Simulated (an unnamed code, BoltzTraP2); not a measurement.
## Band extrema and thermoelectric coefficients of MnBr2

Aim: where do the bands of MnBr2 have their extrema, how heavy are electrons and holes, and what Seebeck coefficient follows?

Program: the unnamed code. Level of theory: DFT LDA, scalar-relativistic, plane waves, PAW. Results are calculated unless marked as measured.

### Step 1. Set-up

The structure is trigonal, space group R-3m (No. 166). Conventional cell: a = 3.875 Å, b = 3.875 Å, c = 19.810 Å, α = 90.00°, β = 90.00°, γ = 120.00°. Mn has 6 Br at 2.70 Å nearest. Nearest to Br lie 3 Mn at 2.70 Å. Farther neighbours and most contacts between anions are not listed.

### Step 2. A first look on a coarse mesh

A coarse mesh with broad smearing shows cheaply whether there is a gap and how far the cell is from rest, and whether the moments survive. The later settings follow from it.

Contents of input.yaml:

```yaml
crystal:
  lattice:
    - [1.93725, 1.118472, 6.603203]
    - [-1.93725, 1.118472, 6.603203]
    - [0.0, -2.236944, 6.603203]
  atoms:
    - { symbol: Mn, position: [1.0, 0.0, 0.0], spin: 4.0 }
    - { symbol: Br, position: [0.742609, 0.742609, 0.742609] }
    - { symbol: Br, position: [0.257391, 0.257391, 0.257391] }
kpoints:
  mp_grid: { grid: [6, 6, 6] }
hamiltonian:
  xc: lda
scf:
  occupations: { method: gaussian, width: 0.1 }
  lower_state_search: "off"
output:
  forces: true
  stress: true
  eigenvalues: true
  populations: true
magnetization:
  spin_polarized: true
```

Launch:

```
$ dft run input.yaml --threads 2 --pin off --max-ram 5120MiB --backend cpu --events-out ev --progress --plain --runs-dir out
```

Numbers of over 12 decimals in the logs are rounded to 6 here.

The program printed:

```text
basis.fft_grid_basis auto: the FFT boxes are laid along the combinations [[1, 0, -1], [0, 1, -1], [0, 0, 1]] of the cell's own vectors, 3.875, 3.875 and 6.972 Å long. The dense box has 27×27×48 points. Along the cell's own vectors, as sized, it would have 48×48×48, 3.16 times as many. Of the 12 symmetry operations that the crystal satisfies within crystal.symmetry.tolerance (time reversal apart; of a slab, those that [...]
Engine: dft, aarch64-unknown-linux-gnu
Pseudopotentials: kind: paw
Pseudopotential: Mn, paw, valence charge 15, recommended cutoff 420 eV (normal), Mn.paw
Pseudopotential: Br, paw, valence charge 7, recommended cutoff 420 eV (normal), Br.paw
Functional definition: SPW92
  exchange = slater_x
  correlation = pw_c
Crystal: 3 atoms, lattice volume = 85.845 Å³
Basis set: ecut = 420 eV, 1703 PW (Γ), FFT grids on a1−a3, a2−a3, a3
Bands: 21, of which v1, the nominal top of the filled ones, is band 15 counted from 1 (14 counted from 0)
Symmetry: 12 space group operations
Space group: R-3m (ITA 166), of the structure as read, at distance tolerance 4.4e-5 Å
Magnetic group: BNS 166.97 (UNI 1327), of the structure as read, at distance tolerance 4.4e-5 Å
k-points: 32 of 216
Non-local potential: Mn, projectors of the file, l = 0: 3, l = 1: 2, l = 2: 3, l = 3: 1
Non-local potential: Br, projectors of the file, l = 0: 2, l = 1: 2, l = 2: 2
PAW form: soft (Blöchl's): semilocal exchange-correlation on the pseudo side does not see the compensation charge
PAW frozen core: Mn, regenerated for the run's functional, and the local potential with it (the file was generated under x = pbe(κ = 0.804, μ = 0.219515), c = pbe(β = 0.066725))
PAW frozen core: Br, regenerated for the run's functional, and the local potential with it (the file was generated under x = pbe(κ = 0.804, μ = 0.219515), c = pbe(β = 0.066725))
PAW one-centre angular grid: Mn, 590 points (default); XC on 64 Gauss nodes
PAW one-centre angular grid: Br, 110 points (default); XC on 64 Gauss nodes
Initial density: superposition of atomic densities (chi_scale 0.1, normalization cell, long waves kept (reshape's long-wave potential 0.23 eV rms))
Starting moments: Σ|m| = 4 μB on 1 of 3 sites
Initial wavefunctions: pseudopotential atomic-orbital guess
Functional: x = slater, c = lda
SCF iter   1: F=—  HF=-9245.896451 eV  |F-HF|=—  |Δ(HF+E_count)|=         —  Δρ=3.40e-1 (↑9.56e-2 ↓3.40e-1)  dr2=2.23e2  dr2_m=1.33e1  M=0.173 μB ∫|m|=0.641 μB  β_m=0.30  ethr=3.10e-3  ⟨swp⟩=5.9  Hψ=6369  notcnv=0
preconditioner: auto → Kerker (q_TF=auto, 2.277 Å⁻¹)  [metal: Δε(μ)=0.007 eV  Ē_g=9.936 eV  σ=0.100 eV  W_gap=0.04  n_scr=22 (ndim 8)  ℏωp=18.4 eV  f_vac=0.096  D(μ)=2.48/eV (n_scr^D=22)]
spin=Collinear: Kerker preconditioning applied to the charge; magnetization (m = ρ↑ − ρ↓) channel mixes plain (no charge-response kernel on spin).
SCF iter   2: F=—  HF=-9234.821321 eV  |F-HF|=—  |Δ(HF+E_count)|=    1.11e1  Δρ=8.38e-2 (↑8.33e-2 ↓8.38e-2)  dr2=1.55e1  dr2_m=1.69e-1  M=4.934 μB ∫|m|=4.935 μB  β_m=0.30  ethr=3.10e-3  ⟨swp⟩=4.4  Hψ=4340  notcnv=0  defer=95
SCF iter   3: F=—  HF=-9231.270183 eV  |F-HF|=—  |Δ(HF+E_count)|=    3.55e0  Δρ=5.79e-2 (↑2.37e-2 ↓5.79e-2)  dr2=3.51e0  dr2_m=4.31e-1  M=5.000 μB ∫|m|=5.001 μB  β_m=0.30  ethr=3.10e-3  ⟨swp⟩=3.8  Hψ=3472  notcnv=0  defer=83
Mixer restart at iter 3: flushing history
spin-set hold released at iteration 3 (the charge has settled, or the pull on large starting moments outlasts its swing): the magnetisation degrees of freedom join the quasi-Newton model from the next iteration; the mixer history was flushed
SCF iter   4: F=—  HF=-9230.542736 eV  |F-HF|=—  |Δ(HF+E_count)|=   7.27e-1  Δρ=3.48e-2 (↑1.56e-2 ↓3.48e-2)  dr2=8.29e-1  dr2_m=4.22e-1  M=5.000 μB ∫|m|=5.001 μB  β_m=0.42  ethr=3.10e-3  ⟨swp⟩=2.4  Hψ=3062  notcnv=0  defer=108
SCF iter   5: F=—  HF=-9230.509917 eV  |F-HF|=—  |Δ(HF+E_count)|=   3.28e-2  Δρ=1.36e-2 (↑1.15e-2 ↓1.36e-2)  dr2=3.15e-1  dr2_m=1.10e-1  M=5.000 μB ∫|m|=5.001 μB  β_m=0.64  ethr=2.86e-3  ⟨swp⟩=2.4  Hψ=2265  notcnv=0  defer=108
SCF iter   6: F=—  HF=-9230.472145 eV  |F-HF|=—  |Δ(HF+E_count)|=   3.78e-2  Δρ=2.06e-3 (↑1.69e-3 ↓2.06e-3)  dr2=7.44e-2  dr2_m=2.23e-4  M=5.000 μB ∫|m|=5.001 μB  β_m=0.82  ethr=1.08e-3  ⟨swp⟩=3.1  Hψ=2059  notcnv=0  defer=108
SCF iter   7: F=—  HF=-9230.455062 eV  |F-HF|=—  |Δ(HF+E_count)|=   1.71e-2  Δρ=2.24e-3 (↑7.69e-4 ↓2.24e-3)  dr2=1.27e-2  dr2_m=1.13e-3  M=5.000 μB ∫|m|=5.001 μB  β_m=0.91  ethr=2.57e-4  ⟨swp⟩=2.0  Hψ=1785  notcnv=0  defer=108
SCF iter   8: F=—  HF=-9230.454258 eV  |F-HF|=—  |Δ(HF+E_count)|=   8.04e-4  Δρ=2.60e-4 (↑2.60e-4 ↓2.39e-4)  dr2=4.98e-4  dr2_m=4.49e-6  M=5.000 μB ∫|m|=5.001 μB  β_m=0.96  ethr=4.36e-5  ⟨swp⟩=2.1  Hψ=1722  notcnv=0  defer=108
SCF iter   9: F=—  HF=-9230.454498 eV  |F-HF|=—  |Δ(HF+E_count)|=   2.41e-4  Δρ=2.25e-4 (↑2.25e-4 ↓1.16e-4)  dr2=9.87e-5  dr2_m=4.63e-6  M=5.000 μB ∫|m|=5.001 μB  β_m=0.98  ethr=1.72e-6  ⟨swp⟩=2.1  Hψ=1807  notcnv=0  defer=108
SCF iter  10: F=—  HF=-9230.454529 eV  |F-HF|=—  |Δ(HF+E_count)|=   3.09e-5  Δρ=6.11e-5 (↑6.11e-5 ↓4.59e-5)  dr2=8.08e-6  dr2_m=2.48e-7  M=5.000 μB ∫|m|=5.001 μB  β_m=0.99  ethr=3.40e-7  ⟨swp⟩=2.3  Hψ=2056  notcnv=0  defer=108
SCF iter  11: F=—  HF=-9230.454531 eV  |F-HF|=—  |Δ(HF+E_count)|=   1.64e-6  Δρ=1.38e-5 (↑1.38e-5 ↓9.49e-6)  dr2=2.24e-7  dr2_m=7.27e-8  M=5.000 μB ∫|m|=5.001 μB  β_m=0.99  ethr=2.79e-8  ⟨swp⟩=2.2  Hψ=1938  notcnv=0  defer=108
iter 12 met the thresholds in force, and the SCF goes on: an eigenvalue changes by 0.53 meV, over its tolerance of 0.50 meV (output.eigenvalues, Limitations)
SCF iter  12: F=-9230.454531 eV  HF=-9230.454531 eV  |F-HF|=5.56e-9  |Δ(HF+E_count)|=   1.42e-7  Δρ=2.42e-6 (↑1.37e-6 ↓2.42e-6)  dr2=1.46e-8  dr2_m=5.49e-10  M=5.000 μB ∫|m|=5.001 μB  β_m=1.00  ethr=3.45e-10  ⟨swp⟩=10.0  Hψ=7994  notcnv=0
SCF iter  13: F=-9230.454531 eV  HF=-9230.454531 eV  |F-HF|=2.71e-10  |Δ(HF+E_count)|=   1.12e-9  Δρ=4.26e-7 (↑4.26e-7 ↓3.27e-7)  dr2=4.55e-10  dr2_m=2.38e-11  M=5.000 μB ∫|m|=5.001 μB  ethr=5.04e-11  ⟨swp⟩=2.0  Hψ=3494  notcnv=0
SCF 1 converged in 13 iterations: F = -9230.454531 eV  dr2 = 4.55e-10
  greatest PAW one-centre occupation: 1.004 electrons in one spin orbital (limit 2), on the Mn atom at site 0 (counted from 0), in its partial waves of l = 1
SCF converged after 13 iterations
an eigenvalue changed by more than its tolerance at an iteration that met the thresholds in force, so the SCF went on 1 time: the last check found none over its tolerance
Magnetization: 5.0000 μB (17.0000 up, 12.0000 down)
Absolute magnetization: 5.0001 μB (∫|ρ↑−ρ↓|, with the PAW one-centre terms)
Spin contamination: 0.0061 ħ² per cell (⟨S²⟩ above its minimum at these occupations)
Per-site moments (μB) at R_I (Å): [(4.388841, 1.111999), (0.117366, 1.111999), (0.117366, 1.111999)]
Free energy (F): -9230.454531 eV
Harris-Foulkes:  -9230.454531 eV  (|F-HF|=2.71e-10)
Internal energy: -9230.454531 eV  (E = F + TS)
E sigma→0 (E₀):  -9230.454531 eV
Fermi energy:    4.549162 eV
--- Per-component energies (eV) ---
  E_band       = -427.538656
  E_kinetic    = 564.969244
  E_local      = -3898.065767  (includes V_loc(G=0)·N_el)
  E_nonlocal   = 401.180861
  E_hartree    = 1593.849231
  E_xc         = -630.659496
  E_vxc        = -348.970196  (∫ρ·V_xc dr)
  E_paw        = -5571.428194  (= ΣΔE_a)
  E_vpaw       = -334.351493  (= ΣTr[D̂ρ^β])
  E_aug_tail   = -0.000011  (compensation charges beyond the density's cutoff)
  E_ewald      = -1691.097374
  E_core_change = 0.796976  (= ΣΔE_core)
  E_smearing   = -0.000000  (= −TS)
  E_closure    = 0.000000  (closes the sum)
  Σ components = -9230.454531   (vs F -9230.454531, Δ=0.00e0)
--- Forces (eV/Å), atoms counted from 1 ---
  atom   1  Mn    -0.00000000     0.00000000     0.00000000
  atom   2  Br     0.00000000    -0.00000000    -0.39545088
  atom   3  Br     0.00000000     0.00000000     0.39545088
  max |Σ_I F_I| component: 5.55e-17 eV/Å
--- Stress (GPa, compression-positive) ---
       -3.812881       0.000000       0.000000
        0.000000      -3.812881      -0.000000
        0.000000      -0.000000      -3.094656
  P = ⅓ Tr σ = -3.5735 GPa (-35.735 kbar)
--- Band table (eV; the first three rows and the last of 64) ---
  k-point 0 ↑: bands = [... 11 lower, 2.0570, 2.4081, 2.4081, 2.4354, 3.9266, 3.9266, 6.5015, 8.3042, ... 2 higher]
  k-point 1 ↑: bands = [... 11 lower, 1.8496, 2.2703, 2.4335, 2.4579, 3.4811, 3.8176, 7.5661, 9.2515, ... 2 higher]
  k-point 2 ↑: bands = [... 11 lower, 1.4883, 1.8060, 2.2164, 2.3083, 3.4520, 3.7589, 8.3103, 9.3568, ... 2 higher]
  k-point 31 ↓: bands = [... 11 lower, 2.5314, 5.4649, 5.4649, 5.6043, 6.6416, 6.6416, 8.5124, 8.7366, ... 2 higher]
--- Löwdin populations: 3 sites ---
  site symbol       q [e]    m [muB]
     0     Mn     13.9922     4.6059
     1     Br      7.4219     0.1805
     2     Br      7.4219     0.1805
  spilling = 0.005658 (of n_electrons = 29.000000)
```

Elapsed: 5.2 s, on 2 threads of Arm Neoverse V2, shared host; peak memory 0.38 GiB; 9.4 s of CPU time.

Reading the cycles: dr2 is the Hartree energy of the density residual (eV), the measure of convergence; HF is the Harris–Foulkes estimate of the energy, which meets the free energy F at convergence.

This step gave:

- free energy: -9230.4545 eV
- magnetization: 5.000 μB
- absolute magnetization: 5.000 μB
- site moments: 4.389, 0.1174, 0.1174 μB
- pressure: -3.573 GPa
- energy per atom: -3076.8182 eV
- volume per atom: 28.62 Å³
- gap by spin: 2.535, 2.542 eV
- VBM k: -0.5, -0.5, -0.5
- CBM k: 0, -0.5, -0.5
- gap on the ground-state mesh: 1.165 eV
- direct gap on the ground-state mesh: 1.257 eV

Site moment by atom:

```
atom  site moment (μB)
 Mn1              4.39
 Br2              0.12
 Br3              0.12
```

Force by atom:

```csv
atom,x (eV/Å),y (eV/Å),z (eV/Å),size
Mn1,0.000,0.000,0.000,0.000
Br2,0.000,0.000,-0.395,0.395
Br3,0.000,0.000,0.395,0.395
```

The cell starts stretched (-3.6 GPa), and the mesh shows a gap of 1.16 eV.

[end of part 1 of 4]

[Launcher and loader lines and one remark on files are left out of these logs.]

[Logs are printed without paths, hosts, clocks, repeated set-up lines and the standing remarks that a program may print on its own settings, such as how far it seeks lower states.]

[Hosts, paths, dates, database ids (printed as entryN), source tags and the programs' standing remarks are cut or masked in the printed files.]
